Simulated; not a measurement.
# CuS (Fm-3m): phonon inputs changed, part 2 of 2

Aim: a phonon run on CuS (Fm-3m) at the usual settings, then tests of other inputs against it.

DFT PBEsol, scalar-relativistic, plane waves, norm-conserving pseudopotentials.

So far, highest frequency on the path or at a solved wavevector (cm⁻¹): step 4 (test: Methfessel-Paxton smearing 0.05 eV) 306.

## 5. Test: coarser exchange-correlation grid

The change under test: coarser exchange-correlation grid. A coarse grid for exchange and correlation breaks translation symmetry slightly, which shows in the acoustic modes. Against the base run the input also has a 2×2×2 q mesh.

Input file input.yaml:

```yaml
crystal:
  lattice:
    - [0.0, 2.4002778716, 2.4002778716]
    - [2.4002778716, 0.0, 2.4002778716]
    - [2.4002778716, 2.4002778716, 0.0]
  atoms:
    - { symbol: Cu, position: [0.0, 0.0, 0.0] }
    - { symbol: S, position: [0.5, 0.5, 0.5] }
kpoints:
  mp_grid: { grid: [16, 16, 16] }
hamiltonian:
  xc: pbesol
  pseudopotentials: { kind: nc }
scf:
  occupations: { method: methfessel_paxton, width: 0.15 }
output:
  eigenvalues: true
phonons:
  method: dfpt
  qmesh: [2, 2, 2]
  temperatures: { t_max: 1000, t_step: 50 }
  qpath:
    path:
      - [[0.0, 0.0, 0.0], [0.5, 0.0, 0.5], [0.625, 0.25, 0.625]]
      - [[0.375, 0.375, 0.75], [0.0, 0.0, 0.0], [0.5, 0.5, 0.5], [0.5, 0.25, 0.75], [0.5, 0.0, 0.5]]
    npoints: 10
basis:
  xc_grid: 1
```

The run is started by

```console
$ dft run input.yaml --threads 4 --pin off --max-ram 7168MiB --backend cpu --events-out ev --progress --plain --runs-dir out
```

Numbers of over 12 decimals in the logs are rounded to 6 here.

The program printed:

```text
Engine: dft, aarch64-unknown-linux-gnu
Pseudopotentials: kind: nc
Pseudopotential: Cu, nc, valence charge 19, recommended cutoff 1251.723767 eV (normal), Cu.nc.paw (PseudoDojo's, or run here from an input of PseudoDojo's: the run reads no file of this project's for it)
Pseudopotential: S, nc, valence charge 6, recommended cutoff 707.496042 eV (normal), S.nc.paw (PseudoDojo's, or run here from an input of PseudoDojo's: the run reads no file of this project's for it)
Functional definition: PBEsol
  exchange = pbesol_x
  correlation = pbesol_c
Crystal: 2 atoms, lattice volume = 27.658 Å³
Basis set: ecut = 1251.723767 eV, 2733 PW (Γ)
Bands: 17, of which v1, the nominal top of the filled ones, is band 13 counted from 1 (12 counted from 0)
Symmetry: 48 space group operations
k-points: 145 of 4096
Non-local potential: Cu, projectors of the file, l = 0: 2, l = 1: 2, l = 2: 2
Non-local potential: S, projectors of the file, l = 0: 2, l = 1: 2, l = 2: 2
Initial density: superposition of atomic densities (chi_scale 0.1, normalization cell, long waves kept (reshape's long-wave potential 0.00 eV rms))
Initial wavefunctions: pseudopotential atomic-orbital guess
Functional: x = pbesol(κ = 0.804, μ = 0.123457), c = pbesol(β = 0.046)
SCF iter   1: F=—  HF=-5455.796834 eV  |F-HF|=—  |Δ(HF+E_count)|=         —  Δρ=8.48e-2  dr2=1.39e0  ethr=3.10e-3  ⟨swp⟩=6.0  Hψ=14044  notcnv=0
preconditioner: auto → Kerker (q_TF=auto, 2.683 Å⁻¹)  [metal: Δε(μ)=0.011 eV  Ē_g=10.784 eV  σ=0.150 eV  W_gap=0.06  n_scr=14 (ndim 8)  ℏωp=29.1 eV  f_vac=0.000  D(μ)=1.04/eV (n_scr^D=8)]
SCF iter   2: F=—  HF=-5455.541228 eV  |F-HF|=—  |Δ(HF+E_count)|=   2.56e-1  S|Δr|=    0.00e0  Δρ=3.74e-2  dr2=1.04e-1  ethr=3.10e-3  ⟨swp⟩=2.5  Hψ=4987  notcnv=0  defer=20
SCF iter   3: F=—  HF=-5455.520102 eV  |F-HF|=—  |Δ(HF+E_count)|=   2.11e-2  S|Δr|=    0.00e0  Δρ=1.58e-2  dr2=2.39e-2  ethr=4.14e-4  ⟨swp⟩=2.1  Hψ=5199  notcnv=0  defer=20
SCF iter   4: F=—  HF=-5455.515090 eV  |F-HF|=—  |Δ(HF+E_count)|=   5.01e-3  S|Δr|=    0.00e0  Δρ=3.76e-3  dr2=1.76e-3  ethr=9.56e-5  ⟨swp⟩=1.0  Hψ=2453  notcnv=0  defer=20
SCF iter   5: F=—  HF=-5455.514788 eV  |F-HF|=—  |Δ(HF+E_count)|=   3.02e-4  S|Δr|=    0.00e0  Δρ=4.26e-4  dr2=2.41e-5  ethr=7.05e-6  ⟨swp⟩=1.2  Hψ=2688  notcnv=0  defer=20
SCF iter   6: F=—  HF=-5455.514767 eV  |F-HF|=—  |Δ(HF+E_count)|=   2.09e-5  S|Δr|=    0.00e0  Δρ=3.35e-5  dr2=1.53e-7  ethr=9.64e-8  ⟨swp⟩=2.8  Hψ=4249  notcnv=0  defer=20
SCF iter   7: F=—  HF=-5455.514981 eV  |F-HF|=—  |Δ(HF+E_count)|=   2.13e-4  S|Δr|=    0.00e0  Δρ=6.77e-6  dr2=5.99e-9  ethr=6.11e-10  ⟨swp⟩=2.1  Hψ=3822  notcnv=0  defer=20
SCF iter   8: F=—  HF=-5455.514981 eV  |F-HF|=—  |Δ(HF+E_count)|=  2.01e-10  S|Δr|=    0.00e0  Δρ=2.20e-6  dr2=1.06e-9  ethr=2.40e-11  ⟨swp⟩=2.2  Hψ=4060  notcnv=0  defer=20
SCF iter   9: F=—  HF=-5455.514981 eV  |F-HF|=—  |Δ(HF+E_count)|=  9.55e-11  S|Δr|=    0.00e0  Δρ=3.08e-7  dr2=2.08e-11  ethr=4.26e-12  ⟨swp⟩=2.5  Hψ=3471  notcnv=0  defer=20
SCF iter  10: F=-5455.514981 eV  HF=-5455.514981 eV  |F-HF|=9.09e-13  |Δ(HF+E_count)|=  7.28e-12  S|Δr|=    0.00e0  Δρ=1.00e-7  dr2=1.55e-12  ethr=1.00e-12  ⟨swp⟩=6.8  Hψ=10843  notcnv=0
SCF 1 converged in 10 iterations: F = -5455.514981 eV  dr2 = 1.55e-12
phonons: the bands overlap, so this run is a metal and interpolates without the dipole-dipole term. If the crystal is really an insulator or semiconductor, its LO-TO splitting is missing
NSCF: frozen V_eff on 145 k-points
NSCF: frozen V_eff on 349 k-points
DFPT response loops at q = (0, 0, 0) (fractional): preconditioner auto → Kerker (q_TF=auto, 2.683 Å⁻¹) (partly filled bands, converged f_vac=0.000); β = 1.00, the filter's whole step (`scf.mixing.beta` (0.50) is not read by the response loops under this deck's `scf.mixing.preconditioner`; to damp them name `kerker` or `kerker_dos`, under which they read `scf.mixing.beta`, and type it under 1.00, their step now; both keys bind the ground state too); Broyden in place of MSR1
NSCF: frozen V_eff on 4352 k-points
NSCF: frozen V_eff on 4352 k-points
DFPT response loops at q = (0, 0, -0.5) (fractional): mixed as the last ones told, above
phonons.qmesh, q = [0.0000, 0.0000, -0.5000]: its response loops start from zero, take more passes and end by a threshold: the memory limit or budget leaves too little room for the subspace of the ground state's own states beside the solves, or none could be made (phonons.method)
```

Elapsed: 8.4 min, on 4 threads of Arm Neoverse N1, shared host; peak memory 6.7 GiB.

The run was cut off at the time limit after its SCF cycle had converged; no result of it is taken.

The program's message: “Warning: RAYON_NUM_THREADS=4 ignor”

## 6. Test: spin polarisation on

The change under test: spin polarisation on. A non-magnetic cell should fall back to the same result. Against the base run the input also has Gaussian smearing of 0.05 eV.

Input file input.yaml:

```yaml
crystal:
  lattice:
    - [0.0, 2.4002778716, 2.4002778716]
    - [2.4002778716, 0.0, 2.4002778716]
    - [2.4002778716, 2.4002778716, 0.0]
  atoms:
    - { symbol: Cu, position: [0.0, 0.0, 0.0], spin: 1.0 }
    - { symbol: S, position: [0.5, 0.5, 0.5] }
kpoints:
  mp_grid: { grid: [16, 16, 16] }
hamiltonian:
  xc: pbesol
  pseudopotentials: { kind: nc }
scf:
  occupations: { method: gaussian, width: 0.05 }
output:
  eigenvalues: true
  populations: true
magnetization:
  spin_polarized: true
phonons:
  method: dfpt
```

The program printed:

```text
[...]
Crystal: 2 atoms, lattice volume = 27.658 Å³
Basis set: ecut = 1251.723767 eV, 2733 PW (Γ), exchange–correlation on 80×80×80 points (8 copies of the dense FFT grid, shifted against one another)
Bands: 17, of which v1, the nominal top of the filled ones, is band 13 counted from 1 (12 counted from 0)
Symmetry: 48 space group operations
[...]
k-points: 145 of 4096
[...]
Starting moments: Σ|m| = 1 μB on 1 of 2 sites
[...]
SCF 1 converged in 13 iterations: F = -5455.516053 eV  dr2 = 9.19e-11
k-points: 349 of 4096 (irreducible under 8 space group operations, time reversal used)
[...]
Stability of the state it starts from, as read at its close in the collinear treatment: not read negative (Ritz values of 1 − χ₀K, real part plus size of imaginary part, from 0.72 to 0.77, by its mixing steps under the symmetry group of the SCF that read it); its run was given moments
iter 1 solved again at ethr=2.73e-7 eV; its pass at ethr=3.10e-3 eV (dr2=6.83e-5 eV) is discarded
SCF iter   1: F=—  HF=-5455.516053 eV  |F-HF|=—  |Δ(HF+E_count)|=         —  Δρ=1.12e-6 (↑1.12e-6 ↓1.12e-6)  dr2=4.49e-10  dr2_m=0.00e0  M=0.000 μB ∫|m|=0.000 μB  β_m=0.30  ethr=2.73e-7  ⟨swp⟩=3.1  Hψ=50566  notcnv=0
eigensolver tolerance schedule: the retry pair's looser diagonalisation over-reported the residual by 152098.42 of it (diagonalisation noise at an unbounded share of the residual, at the tolerance the schedule requests for it); recorded, not acted on — ethr = c·dr2/N_el stays at c = 1.0e-1
[...]
spin=Collinear: Kerker preconditioning applied to the charge; magnetization (m = ρ↑ − ρ↓) channel mixes plain (no charge-response kernel on spin).
SCF iter   2: F=—  HF=-5455.516053 eV  |F-HF|=—  |Δ(HF+E_count)|=   2.80e-8  Δρ=7.24e-7 (↑7.24e-7 ↓7.24e-7)  dr2=3.21e-10  dr2_m=0.00e0  M=0.000 μB ∫|m|=0.000 μB  β_m=0.25  ethr=1.80e-12  ⟨swp⟩=3.7  Hψ=15374  notcnv=0
[...]
SCF iter   8: F=-5455.516053 eV  HF=-5455.516053 eV  |F-HF|=1.82e-12  |Δ(HF+E_count)|=  2.73e-12  Δρ=8.30e-8 (↑8.30e-8 ↓8.30e-8)  dr2=2.24e-12  dr2_m=0.00e0  M=0.000 μB ∫|m|=0.000 μB  ethr=1.00e-12  ⟨swp⟩=5.0  Hψ=22468  notcnv=0
SCF 2 converged in 8 iterations: F = -5455.516053 eV  dr2 = 2.24e-12
[...]
SCF converged after 8 iterations
Magnetization: 0.0000 μB (12.5000 up, 12.5000 down)
Absolute magnetization: 0.0000 μB (∫|ρ↑−ρ↓|)
[...]
Per-site moments (μB) at R_I (Å): [(0.0, 0.990115), (0.0, 0.990115)]
Free energy (F): -5455.516053 eV
[...]
Internal energy: -5455.515411 eV  (E = F + TS)
E sigma→0 (E₀):  -5455.515732 eV
Entropy (-TS):   -0.000642 eV (-0.321 meV/atom)
Fermi energy:    12.507570 eV
[...]
--- Band table (eV; the first three rows and the last of 698) ---
  k-point 0 ↑: bands = [... 9 lower, 9.4655, 11.6714, 11.6714, 11.6714, 16.6004, 22.1154, 22.1154, 22.1154]
  k-point 1 ↑: bands = [... 9 lower, 9.4764, 11.3890, 11.7800, 11.7800, 16.9057, 21.7665, 22.1397, 22.1397]
  k-point 2 ↑: bands = [... 9 lower, 9.5249, 10.8275, 12.0539, 12.0539, 17.5561, 21.1753, 22.0666, 22.0666]
  k-point 348 ↓: bands = [... 9 lower, 10.1783, 10.1783, 10.3415, 10.4763, 17.7504, 20.5946, 21.2847, 21.2847]
[...]
ASR residual: 5.962e-4 → 0.000e0 eV/Å²; symmetrization residual: 1.255e-5 eV/Å²
  ASR residual per site (eV/Å²): 5.96e-4 1.65e-5
  Γ frequencies (cm⁻¹): 0.00 0.00 0.00 243.71 243.71 243.71
[...]
--- Löwdin populations: 2 sites ---
  site symbol       q [e]    m [muB]
     0     Cu     18.2491     0.0000
     1      S      6.5854     0.0000
  spilling = 0.006622 (of n_electrons = 25.000000)
```

It took 2.6 min on 4 threads; peak memory 2.8 GiB.

Numbers from this step:

```
sum-rule residual before enforcement                    : 5.96e-4 eV/Å²
highest optical mode at the zone centre (no LO-TO term) : 243.7 cm⁻¹
lowest optical zone-centre mode                         : 243.7 cm⁻¹
```

Patterns of degenerate modes are one choice out of their space. The modes at Γ (shares of kinetic energy by element, %):

| mode | frequency (cm⁻¹) | symmetry | Cu % | S % |
| --- | --- | --- | --- | --- |
| 1 | 0.0 | acoustic | 66 | 34 |
| 2 | 0.0 | acoustic | 66 | 34 |
| 3 | 0.0 | acoustic | 66 | 34 |
| 4 | 243.7 | T1u | 34 | 66 |
| 5 | 243.7 | T1u | 34 | 66 |
| 6 | 243.7 | T1u | 34 | 66 |

With spin polarisation on the modes at Γ move by up to 0.1 cm⁻¹.

## 7. Summary of results

| Quantity | Value |
| --- | --- |
| highest optical mode at the zone centre (no LO-TO term), base | 244 cm⁻¹ |
| lowest optical zone-centre mode, base | 244 cm⁻¹ |
| highest optical mode at the zone centre (no LO-TO term), Methfessel-Paxton smearing 0.05 eV | 244 cm⁻¹ |
| lowest optical zone-centre mode, Methfessel-Paxton smearing 0.05 eV | 244 cm⁻¹ |
| highest optical mode at the zone centre (no LO-TO term), spin polarisation on | 244 cm⁻¹ |
| lowest optical zone-centre mode, spin polarisation on | 244 cm⁻¹ |

In words: With fixed occupations the run was refused at the start: fixed occupations on a metal. With Methfessel-Paxton smearing 0.05 eV the modes at Γ move by up to 0.4 cm⁻¹. With coarser exchange-correlation grid the run was stopped at its time limit after 502 s, which says nothing on the setting. With spin polarisation on the modes at Γ move by up to 0.1 cm⁻¹. With no gap, or one that is small against the smearing, the frequencies hang on the k mesh and the smearing, most of all near Kohn anomalies. The base run is without spin polarisation, although the cell has an odd electron count. These are harmonic frequencies at zero temperature: anharmonic shifts, linewidths and thermal expansion are left out.

[Logs are printed without paths, hosts, clocks, repeated set-up lines and the standing remarks that a program may print on its own settings, such as how far it seeks lower states.]

[Hosts, paths, dates, database ids (printed as entryN), source tags and the programs' standing remarks are cut or masked in the printed files.]
